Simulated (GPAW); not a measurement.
Planning a run of GPAW 26.7.0 on AlGaN2 (P-4m2). The input:

```python
import json
import numpy as np
from gpaw.mpi import world
from gpaw.response.g0w0 import G0W0

gw = G0W0('full.gpw',
    filename='gw',
    kpts=[0],
    bands=(6, 10),
    ecut=60,
    nbands=46,
    integrate_gamma='WS',
    ppa=True)
gw.calculate()
res = {mode: {k: v for k, v in r.items() if k != 'sigma_eskwn'}
       for mode, r in gw.all_results.items()}

if world.rank == 0:
    with open('result.json', 'w') as f:
        json.dump(res, f, default=lambda x: x.tolist())
```

```sh
mpirun -n 4 gpaw python run.py
```

The stored states that it reads are on a 6×6×4 mesh. The structure is tetragonal, space group P-4m2 (No. 115). The conventional cell has a = 3.141 Å, b = 3.141 Å, c = 4.424 Å, α = 90.00°, β = 90.00°, γ = 90.00°. Al has 4 N at 1.89 Å nearest. Nearest to Ga lie 4 N at 1.95 Å. Nearest to N lie 2 Al at 1.89 Å and 2 Ga at 1.95 Å. Farther neighbours and most contacts between anions are not listed.

Question: Estimate wall time and host memory on 4 MPI ranks of Arm Neoverse V2, shared host.

It took 30 s; on shared hardware allow 15 s to 60 s. Peak host memory was 1.1 GiB.

The screening grows as filled bands × empty bands × pairs of k points, times the square of the screening basis for the matrix.

[Paths, hosts, dates, memory and timing lines, banners, echoed tables and standing remarks are left out of the program output.]

[Logs are printed without paths, hosts, clocks, repeated set-up lines and the standing remarks that a program may print on its own settings, such as how far it seeks lower states.]

[Runs of the session that timed out or met a known fault of the program may be left out.]

[Hosts, paths, dates, database ids (printed as entryN), source tags and the programs' standing remarks are cut or masked in the printed files.]
